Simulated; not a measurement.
# ZrRu (Pm-3m): phonons and vibrational spectra, part 2 of 2

Wanted: phonon frequencies of ZrRu (Pm-3m) and what follows from them.

DFT PBEsol, scalar-relativistic, plane waves, PAW; PAW set soft_1.

So far. Step 3 (Tight relaxation): The forces vanish by symmetry and the pressure is 0.000 GPa, within the tolerances set. The cell now holds 16.88 Å³/atom. The relaxed cell has a = 3.232 Å (conventional setting).

## 4. Modes at Γ

The zone centre comes first: it holds the modes that light can see, as far as symmetry allows. No field response is asked, since the mesh shows no gap.

The input, input.yaml:

```yaml
crystal:
  lattice:
    - [3.2319510486, 0.0, 0.0]
    - [0.0, 3.2319510486, 0.0]
    - [0.0, 0.0, 3.2319510486]
  atoms:
    - { symbol: Zr, position: [0.5, 0.5, 0.5] }
    - { symbol: Ru, position: [0.0, 0.0, 0.0] }
kpoints:
  mp_grid: { grid: [16, 16, 16] }
hamiltonian:
  xc: pbesol
  pseudopotentials: { kind: paw, paw: { folder: soft_1 }, xc_functional: pbe }
scf:
  occupations: { method: methfessel_paxton, width: 0.2 }
output:
  eigenvalues: true
phonons:
  method: dfpt
```

Launch:

```sh
$ dft run input.yaml --threads 4 --pin off --max-ram 10240MiB --backend cpu --events-out ev --progress --plain --runs-dir out
```

Numbers of over 12 decimals in the logs are rounded to 6 here.

What it wrote:

```text
[...]
Crystal: 2 atoms, lattice volume = 33.759 Å³
Basis set: ecut = 420 eV, 691 PW (Γ), exchange–correlation on 48×48×48 points (8 copies of the dense FFT grid, shifted against one another)
Bands: 18, of which v1, the nominal top of the filled ones, is band 14 counted from 1 (13 counted from 0)
Symmetry: 48 space group operations
k-points: 405 of 4096 (irreducible under 8 space group operations, time reversal used)
[...]
SCF iter   1: F=—  HF=-9951.611529 eV  |F-HF|=—  |Δ(HF+E_count)|=         —  Δρ=2.67e-1  dr2=4.21e1  ethr=3.10e-3  ⟨swp⟩=4.6  Hψ=29236  notcnv=0
[...]
SCF iter  10: F=-9946.479217 eV  HF=-9946.479217 eV  |F-HF|=0.00e0  |Δ(HF+E_count)|=  6.00e-11  S|Δr|=    0.00e0  Δρ=1.03e-7  dr2=2.20e-12  ethr=1.00e-12  ⟨swp⟩=3.5  Hψ=34488  notcnv=0
SCF 1 converged in 10 iterations: F = -9946.479217 eV  dr2 = 2.20e-12
[...]
DFPT response loops at Γ: preconditioner auto → Kerker (q_TF=auto, 2.645 Å⁻¹) (partly filled bands, converged f_vac=0.000); β = 1.00, the filter's whole step (`scf.mixing.beta` (0.50) is not read by the response loops under this deck's `scf.mixing.preconditioner`; to damp them name `kerker` or `kerker_dos`, under which they read `scf.mixing.beta`, and type it under 1.00, their step now; both keys bind the ground state too); Broyden in place of MSR1
SCF converged after 10 iterations
[...]
Free energy (F): -9946.479217 eV
[...]
Internal energy: -9946.480556 eV  (E = F + TS)
E sigma→0 (E₀):  -9946.479552 eV
Entropy (-TS):   0.001339 eV (0.669 meV/atom)
Fermi energy:    19.102160 eV
[...]
--- Band table (eV; the first three rows and the last of 405) ---
  k-point 0: bands = [... 10 lower, 14.1283, 17.4365, 17.4365, 17.4365, 20.9098, 20.9098, 24.0830, 24.0830]
  k-point 1: bands = [... 10 lower, 14.1962, 17.4283, 17.4283, 17.4595, 20.8138, 20.9450, 23.7777, 23.7777]
  k-point 2: bands = [... 10 lower, 14.3914, 17.4070, 17.4070, 17.5264, 20.5397, 21.0415, 23.1077, 23.1077]
  k-point 404: bands = [... 10 lower, 16.3735, 17.1194, 17.1194, 17.1194, 19.1972, 19.1972, 24.4724, 24.4724]
--- Phonons (Γ-DFPT): 2 representative perturbations + reference, on 405 of 4096 k-points (Σ response iterations 6) ---
  k mesh reduced under 8 symmetry operations, with k and −k counted as one. Each operation leaves every solved perturbation unchanged. A smaller set is not used because it would not reduce the number of displacements times k-points to solve
  ASR residual: 1.179e-4 → 0.000e0 eV/Å²; symmetrization residual: 3.213e-5 eV/Å²
  ASR residual per site (eV/Å²): 1.82e-5 1.18e-4
  Γ frequencies (cm⁻¹): 0.00 0.00 0.00 191.00 191.00 191.00
  non-analytic LO–TO correction: not included (Born effective charges unavailable; polar crystals: no LO–TO splitting at Γ)
```

The job ended after 20 s (4 threads of Arm Neoverse V1, shared host; peak memory 1 GiB; 73 s of CPU time).

This step gave:

```yaml
sum_rule_residual_before_enforcement: 1.18e-4 eV/Å²
point_group: m-3m
highest_optical_mode_at_the_zone_centre_no_lo_to_term: 191 cm⁻¹
lowest_optical_zone_centre_mode: 191 cm⁻¹
```

Patterns of degenerate modes are one choice out of their space. Modes at Γ, with each element's share of the kinetic energy:

```csv
mode,frequency (cm⁻¹),symmetry,Zr %,Ru %
1,0.0,acoustic,47,53
2,0.0,acoustic,47,53
3,0.0,acoustic,47,53
4,191.0,T1u,53,47
5,191.0,T1u,53,47
6,191.0,T1u,53,47
```

Displacements in mode 4 (191.0 cm⁻¹), the largest set to 1:
```
Zr1  0.00  0.00  1.00
Ru2  0.00  0.00 -0.90
```

Before it was imposed, the acoustic sum rule was missed by 1.2e-4 eV/Å². Small misses are needed for a sound result but don't prove that mesh and cutoff are converged. The lowest optical mode is real, 191 cm⁻¹.

## 5. The dispersion

Stability and thermal properties need the whole zone. Linear response on a 4×4×4 q mesh gives force constants as far as a supercell of that size would.

Changes to input.yaml since step 4:

```diff
@@ -19 +19,8 @@
   method: dfpt
+  qmesh: [4, 4, 4]
+  temperatures: { t_max: 1000, t_step: 50 }
+  qpath:
+    path:
+      - [[0.0, 0.0, 0.0], [0.0, 0.5, 0.0], [0.5, 0.5, 0.0], [0.0, 0.0, 0.0], [0.5, 0.5, 0.5], [0.0, 0.5, 0.0]]
+      - [[0.5, 0.5, 0.5], [0.5, 0.5, 0.0]]
+    npoints: 10
```

What it wrote:

```text
[...]
Crystal: 2 atoms, lattice volume = 33.759 Å³
Basis set: ecut = 420 eV, 691 PW (Γ), exchange–correlation on 48×48×48 points (8 copies of the dense FFT grid, shifted against one another)
Bands: 18, of which v1, the nominal top of the filled ones, is band 14 counted from 1 (13 counted from 0)
Symmetry: 48 space group operations
k-points: 165 of 4096
[...]
SCF iter   1: F=—  HF=-9951.611589 eV  |F-HF|=—  |Δ(HF+E_count)|=         —  Δρ=2.67e-1  dr2=4.21e1  ethr=3.10e-3  ⟨swp⟩=4.6  Hψ=11910  notcnv=0
[...]
SCF iter  10: F=-9946.479217 eV  HF=-9946.479217 eV  |F-HF|=1.82e-12  |Δ(HF+E_count)|=  5.82e-11  S|Δr|=    0.00e0  Δρ=1.03e-7  dr2=2.22e-12  ethr=1.00e-12  ⟨swp⟩=3.6  Hψ=14056  notcnv=0
SCF 1 converged in 10 iterations: F = -9946.479217 eV  dr2 = 2.22e-12
[...]
SCF iter   4: F=-9946.479217 eV  HF=-9946.479217 eV  |F-HF|=0.00e0  |Δ(HF+E_count)|=  1.82e-12  S|Δr|=    0.00e0  Δρ=4.99e-8  dr2=7.93e-13  ethr=1.00e-12  ⟨swp⟩=2.0  Hψ=5620  notcnv=0
SCF 2 converged in 4 iterations: F = -9946.479217 eV  dr2 = 7.93e-13
phonons: the bands overlap, so this run is a metal and interpolates without the dipole-dipole term. If the crystal is really an insulator or semiconductor, its LO-TO splitting is missing
NSCF: frozen V_eff on 165 k-points
[...]
DFPT response loops at q = (0, 0, 0) (fractional): preconditioner auto → Kerker (q_TF=auto, 2.645 Å⁻¹) (partly filled bands, converged f_vac=0.000); β = 1.00, the filter's whole step (`scf.mixing.beta` (0.50) is not read by the response loops under this deck's `scf.mixing.preconditioner`; to damp them name `kerker` or `kerker_dos`, under which they read `scf.mixing.beta`, and type it under 1.00, their step now; both keys bind the ground state too); Broyden in place of MSR1
[...]
SCF converged after 10 iterations
[...]
Free energy (F): -9946.479217 eV
[...]
Internal energy: -9946.480556 eV  (E = F + TS)
E sigma→0 (E₀):  -9946.479552 eV
Entropy (-TS):   0.001339 eV (0.669 meV/atom)
Fermi energy:    19.102160 eV
[...]
--- Band table (eV; the first three rows and the last of 165) ---
  k-point 0: bands = [... 10 lower, 14.1283, 17.4365, 17.4365, 17.4365, 20.9098, 20.9098, 24.0830, 24.0830]
  k-point 1: bands = [... 10 lower, 14.1962, 17.4283, 17.4283, 17.4595, 20.8138, 20.9450, 23.7777, 23.7777]
  k-point 2: bands = [... 10 lower, 14.3914, 17.4070, 17.4070, 17.5264, 20.5397, 21.0415, 23.1077, 23.1077]
  k-point 164: bands = [... 10 lower, 16.3735, 17.1194, 17.1194, 17.1194, 19.1972, 19.1972, 24.4724, 24.4724]
--- Phonons (Γ-DFPT): 2 representative perturbations + reference (Σ response iterations 6) ---
  ASR residual: 1.366e-4 → 0.000e0 eV/Å²; symmetrization residual: 1.164e-5 eV/Å²
  ASR residual per site (eV/Å²): 7.61e-6 1.37e-4
  Γ frequencies (cm⁻¹): 0.00 0.00 0.00 191.00 191.00 191.00
--- Phonons (arbitrary-q DFPT): 10 irreducible q on the 4×4×4 mesh ---
  q = [0.0000, 0.0000, 0.0000] (star 1, of the zone-centre solve; hermiticity 3.62e-6, symmetrization 1.22e-12): -0.00 0.00 0.00 191.00 191.00 191.00
  q = [0.0000, 0.0000, 0.2500] (star 6, 4 solved perturbations in 4032 linear systems a pass and spin channel, the states on 1296 of 4096 k-point pairs; hermiticity 8.70e-7, symmetrization 8.22e-14): 68.14 68.14 137.69 179.66 179.66 229.73
[...]
q = [0.0000, 0.2500, -0.5000] (star 12, 6 solved perturbations on 1296 of 4096 k-point pairs; hermiticity 2.13e-6, symmetrization 7.80e-15): 127.00 153.10 156.67 163.56 200.78 250.13
[...]
sum rule: each row above includes the acoustic sum rule's correction from the zone centre's row sums; it moved no ω² by more than (0.61 cm⁻¹)²
  mesh force constants: q→R imaginary residual 1.10e-18; ASR residual 1.366e-4 → 0.000e0 eV/Å²; symmetrization residual 5.773e-15 eV/Å²
  interpolated dispersion: 62 rows × 6 modes
  density of states and harmonic sums: on the 20×20×20 q-mesh, interpolated from the force constants of a 4×4×4 supercell (no non-analytic term)
  largest difference from the sums on the solved wave vectors: F 1.17e-2 eV, S 1.58e-5 and C_V 4.01e-6 eV/K
  zero-point energy: 0.064075 eV/cell   skipped modes (ω ≤ 0): 3   left out of the sums: 6.25e-5 of the cell's modes: C_V's classical limit lies that fraction below 3 k_B per atom; for a crystal, a wire or a layer, F and S can be off by more, and a phonons.interpolated_qmesh denser along its periods is the remedy for the sampling
```

It took 10 min on 4 threads; peak memory 3.4 GiB; 39 min of CPU time.

Numbers from this step:

| Property | Result |
| --- | --- |
| sum-rule residual before enforcement | 1.37e-4 eV/Å² |
| lowest frequency on the path | 0 cm⁻¹ |
| highest frequency on the path or at a solved wavevector | 278.8 cm⁻¹ |
| mean frequency | 172.3 cm⁻¹ |
| Debye temperature (second moment) | 330 K |
| logarithmic mean frequency | 165.7 cm⁻¹ |
| lowest mode on the q mesh (acoustic modes at Γ apart) | 68.14 cm⁻¹ |
| zero-point energy per atom | 32.04 meV |
| heat capacity at 300 K | 23.50 J/(mol atoms K) |
| vibrational entropy at 300 K | 31.41 J/(mol atoms K) |

Frequencies (cm⁻¹) solved at each irreducible wavevector; negative means imaginary. Frequencies by wavevector, by row:

```csv
q in reciprocal lattice units,star,mode 1,mode 2,mode 3,mode 4,mode 5,mode 6
0 0 0,1,0,0,0,191,191,191
0 0 0.25,6,68.1,68.1,137.7,179.7,179.7,229.7
0 0 -0.5,3,111.5,111.5,156.9,156.9,187.2,278.8
0 0.25 0.25,12,95.5,113.1,166.2,173.1,210.1,210.7
0 0.25 -0.5,12,127,153.1,156.7,163.6,200.8,250.1
0 -0.5 -0.5,3,137.6,149.4,170,170,228.5,228.5
0.25 0.25 0.25,8,134,134,178.2,201.9,202.9,202.9
0.25 0.25 -0.5,12,157.3,167.6,168.2,171.4,202.7,234.1
0.25 -0.5 -0.5,6,173.9,176.2,176.2,178.4,225.1,225.1
-0.5 -0.5 -0.5,1,191.6,191.6,191.6,217.1,217.1,217.1
```

Interpolated from a 4×4×4 q mesh. Phonon branches along the path, in cm⁻¹:

```csv
point,branch 1,branch 2,branch 3,branch 4,branch 5,branch 6
Γ,0,0,0,191,191,191
halfway,68,68,138,180,180,230
X,112,112,157,157,187,279
halfway,127,153,157,164,201,250
M,138,149,170,170,228,228
halfway,96,113,166,173,210,211
Γ,0,0,0,191,191,191
halfway,134,134,178,202,203,203
R,192,192,192,217,217,217
halfway,157,168,168,171,203,234
X,112,112,157,157,187,279
jump to R,192,192,192,217,217,217
halfway,174,176,176,178,225,225
M,138,149,170,170,228,228
```

The phonon branches as a text plot (rows in cm⁻¹):

```
    273 |      ***                                     ***
    261 |     *   **                                  *
    250 |                                            *
    238 |    *      **                              *
    227 |   *         *****                      ***       ******
    215 |            *    ****             ********       *
    203 | **        *         **     *******     * **      *
    192 |***    ****            *******      ******  ****** *
    180 |   ** *         **** **        *****    ***       ***
    168 |     *     *****  ***         *   *       ***       ****
    157 |    * ********  **              **         ******    **
    145 |          *   ** *   *                      *         **
    134 |   *     * ****** **        ** *             *
    122 |         **      *                            *
    110 |      ***         *** *       *                **
     99 |                    *      *
     87 |  *  *               *      **
     76 |    *                * *
     64 | * *                  *
     52 |                          **
     41 |  *                    **
     29 |**                        *
     17 |*                       *
      6 |                         *
         Γ      X      M          Γ            R        X|R     M
```

Tetrahedra on a 20×20×20 mesh, mean over bins of 5 cm-1. Interpolated from a 4×4×4 q mesh. Phonon density of states against wavenumber; read off at these points:

wavenumber (cm⁻¹), phonon density of states (1/cm⁻¹/cell) and a bar:
```
        2     0.0000 
       12     0.0001 
       22     0.0005 
       32     0.0011 
       42     0.0019 #
       48     0.0023 #
       58     0.0034 #
       68     0.0047 ##
       78     0.0064 ##
       88     0.0085 ###
       98     0.0114 ####
      108     0.0159 #####
      118     0.0219 #######
      128     0.0250 ########
      138     0.0279 #########
      142     0.0251 ########
      152     0.0329 ###########
      162     0.0745 ########################
      172     0.0939 ##############################
      182     0.0508 ################
      192     0.0396 #############
      202     0.0312 ##########
      212     0.0338 ###########
      222     0.0459 ###############
      232     0.0228 #######
      238     0.0159 #####
      248     0.0097 ###
      258     0.0063 ##
      268     0.0038 #
      278     0.0007
```

Phonopy on the run's constants, 17x17x17 mesh, Gaussian sigma 2.2 cm-1. Interpolated from a 4×4×4 q mesh. The partial phonon density of states by wavenumber; read off at these points; values in 1/cm⁻¹/cell:

```csv
wavenumber (cm⁻¹),Ru,Zr
-10.0,0,0
0.0,5.8e-5,4.8e-5
10.0,7.4e-6,7.4e-6
20.0,1.7e-4,1.6e-4
30.0,5.2e-4,4.8e-4
40.0,9.1e-4,8.2e-4
50.0,0.00124,0.00119
60.0,0.00143,0.00138
70.0,0.00315,0.00310
80.0,0.00339,0.00349
90.0,0.00284,0.00333
100.0,0.00443,0.00598
110.0,0.00691,0.0117
120.0,0.00872,0.0157
130.0,0.00937,0.0176
140.0,0.0116,0.0175
150.0,0.0164,0.0123
160.0,0.0541,0.0131
170.0,0.0733,0.0178
173.0,0.0768,0.0179
180.0,0.0488,0.0166
190.0,0.0259,0.0215
200.0,0.0121,0.0202
210.0,0.00791,0.0234
220.0,0.00688,0.0362
223.1,0.00707,0.0388
230.0,0.00387,0.0272
240.0,9.9e-4,0.0128
250.0,3.8e-4,0.0088
260.0,1.2e-4,0.00526
270.0,4.3e-5,0.00369
280.0,0,3.6e-4
290.0,0,0
```

Second derivatives of the energy by pair, one row for each kind of neighbour of each atom listed. Each entry sums the pair over the periodic images of the supercell that the q mesh stands for, and in a polar crystal it holds the long-range dipole part too. Force constants by pair, by row:

```csv
atom,neighbour,distance (Å),third of the trace (eV/Å²),along the pair's line (eV/Å²)
Zr1,itself,0,11.73,–
Zr1,Ru,2.799,-0.8769,-1.751
Zr1,Zr,3.232,-0.6581,-3.185
Zr1,Zr,4.571,-0.0591,-0.5593
Zr1,Ru,5.36,0.0227,0.0171
Zr1,Zr,5.598,-0.089,-0.1839
Zr1,Zr,6.464,0.0306,0.1632
Zr1,Ru,7.044,-0.0019,-0.0015
Zr1,Zr,7.227,-0.009,0.0076
Ru2,itself,0,10.43,–
Ru2,Zr,2.799,-0.8769,-1.751
Ru2,Ru,3.232,-0.4931,-1.079
Ru2,Ru,4.571,-0.0552,-0.209
Ru2,Zr,5.36,0.0227,0.0171
Ru2,Ru,5.598,-0.0801,-0.2049
Ru2,Ru,6.464,0.016,-0.0217
Ru2,Zr,7.044,-0.0019,-0.0015
Ru2,Ru,7.227,-6.00e-4,0.001
```

Harmonic thermodynamic functions per atom, from the density of states. Interpolated from a 4×4×4 q mesh. Thermodynamic functions, by row:

```csv
T (K),F_vib (meV/atom),S (J/mol-atom/K),C_V (J/mol-atom/K)
0,32.04,0,0
50,31.8,1.876,5.314
100,29.08,8.973,15.31
200,12.54,22.18,21.86
300,-15.5,31.41,23.5
400,-51.76,38.27,24.11
500,-94.33,43.69,24.41
600,-142,48.15,24.57
700,-193.9,51.95,24.67
800,-249.5,55.24,24.73
900,-308.3,58.16,24.77
1000,-369.9,60.77,24.81
```

Harmonic mean-square displacement, third of the trace. Interpolated from a 4×4×4 q mesh. Mean square displacements, by row:

```csv
T (K),Zr1 U_eq (Å²),Ru2 U_eq (Å²)
0,0.00115,0.00109
100,0.00163,0.00155
300,0.00385,0.00367
600,0.00748,0.00715
```

Symmetry leaves 10 wavevectors to solve. The lowest mode among them, the acoustic zeros apart, lies at q = (0, 0, 0.25) and is real, 68.1 cm⁻¹.

## 6. Isotope substitution, element Ru, natural mass 101.07 amu

An isotope changes the mass and not the force constants, so no new electronic calculation is needed; the shifts show which modes move this element.

The same force constants with the mass of Ru changed from 101.070 to 103.905 u (phonopy, no LO-TO term). Both lists are sorted by frequency; levels can cross, so a row need not hold one and the same mode. Modes under 3 cm⁻¹ are left out. Isotope shifts, by row:

```csv
q,rank,natural mass (cm⁻¹),changed mass (cm⁻¹)
0 0 0,4,191,189.8
0 0 0,5,191,189.8
0 0 0,6,191,189.8
0 0 0.25,1,68.13,67.71
0 0 0.25,2,68.13,67.71
0 0 0.25,3,137.7,136.2
0 0 0.25,4,179.7,178.3
0 0 0.25,5,179.7,178.3
0 0 0.25,6,229.7,229.1
0 0 -0.5,1,111.5,111.5
0 0 -0.5,2,111.5,111.5
0 0 -0.5,3,156.9,154.7
0 0 -0.5,4,156.9,154.7
0 0 -0.5,5,187.2,184.6
0 0 -0.5,6,278.8,278.8
0 0.25 0.25,1,95.53,95.03
0 0.25 0.25,2,113.1,112.1
0 0.25 0.25,3,166.2,164.2
0 0.25 0.25,4,173.1,171.6
0 0.25 0.25,5,210.1,209.6
0 0.25 0.25,6,210.7,209.8
```

A mode of this element alone would shift by -1.37 %. The highest zone-centre frequency without the field goes from 191.0 to 189.8 cm⁻¹ (-0.6 %). The product of the frequency ratios over all optical modes at Γ is 0.981; the product rule, (m/m′)^(3k/2) (M′/M)^(3/2) with k = 1 such atoms and M the mass of the cell, gives 0.981.

## 7. Isotope substitution, element Zr, natural mass 91.222 amu

The same for Zr, from 91.22 to 95.91 u.

A mode of this element alone would shift by -2.47 %. The highest zone-centre frequency without the field goes from 191.0 to 188.5 cm⁻¹ (-1.3 %). The product of the frequency ratios over all optical modes at Γ is 0.962; the product rule, (m/m′)^(3k/2) (M′/M)^(3/2) with k = 1 such atoms and M the mass of the cell, gives 0.962.

## 8. Summary of results

| Quantity | Value |
| --- | --- |
| space group after relaxation (within 0.01 Å) | Pm-3m |
| volume per atom | 16.9 Å³ |
| electronic character | no gap on this mesh |
| highest optical mode at the zone centre (no LO-TO term) | 191 cm⁻¹ |
| lowest optical zone-centre mode | 191 cm⁻¹ |
| lowest mode on the q mesh (acoustic modes at Γ apart) | 68.1 cm⁻¹ |
| highest frequency on the path or at a solved wavevector | 279 cm⁻¹ |
| zero-point energy per atom | 32.0 meV |
| heat capacity at 300 K | 23.5 J/(mol atoms K) |
| vibrational entropy at 300 K | 31.4 J/(mol atoms K) |
| Debye temperature (second moment) | 330 K |
| imaginary modes on the 4×4×4 q mesh | none |

In words: The structure is a minimum as far as tested: no mode is imaginary at the 10 irreducible wavevectors of the 4×4×4 mesh, and the softest away from the acoustic zeros lies at 68 cm⁻¹. The optical modes at Γ form one degenerate level at 191 cm⁻¹. With no gap, or one that is small against the smearing, the frequencies hang on the k mesh and the smearing, most of all near Kohn anomalies. The PAW files were made for PBE and serve the other functionals too. These are harmonic frequencies at zero temperature: anharmonic shifts, linewidths and thermal expansion are left out.

[Logs are printed without paths, hosts, clocks, repeated set-up lines and the standing remarks that a program may print on its own settings, such as how far it seeks lower states.]

[Hosts, paths, dates, database ids (printed as entryN), source tags and the programs' standing remarks are cut or masked in the printed files.]
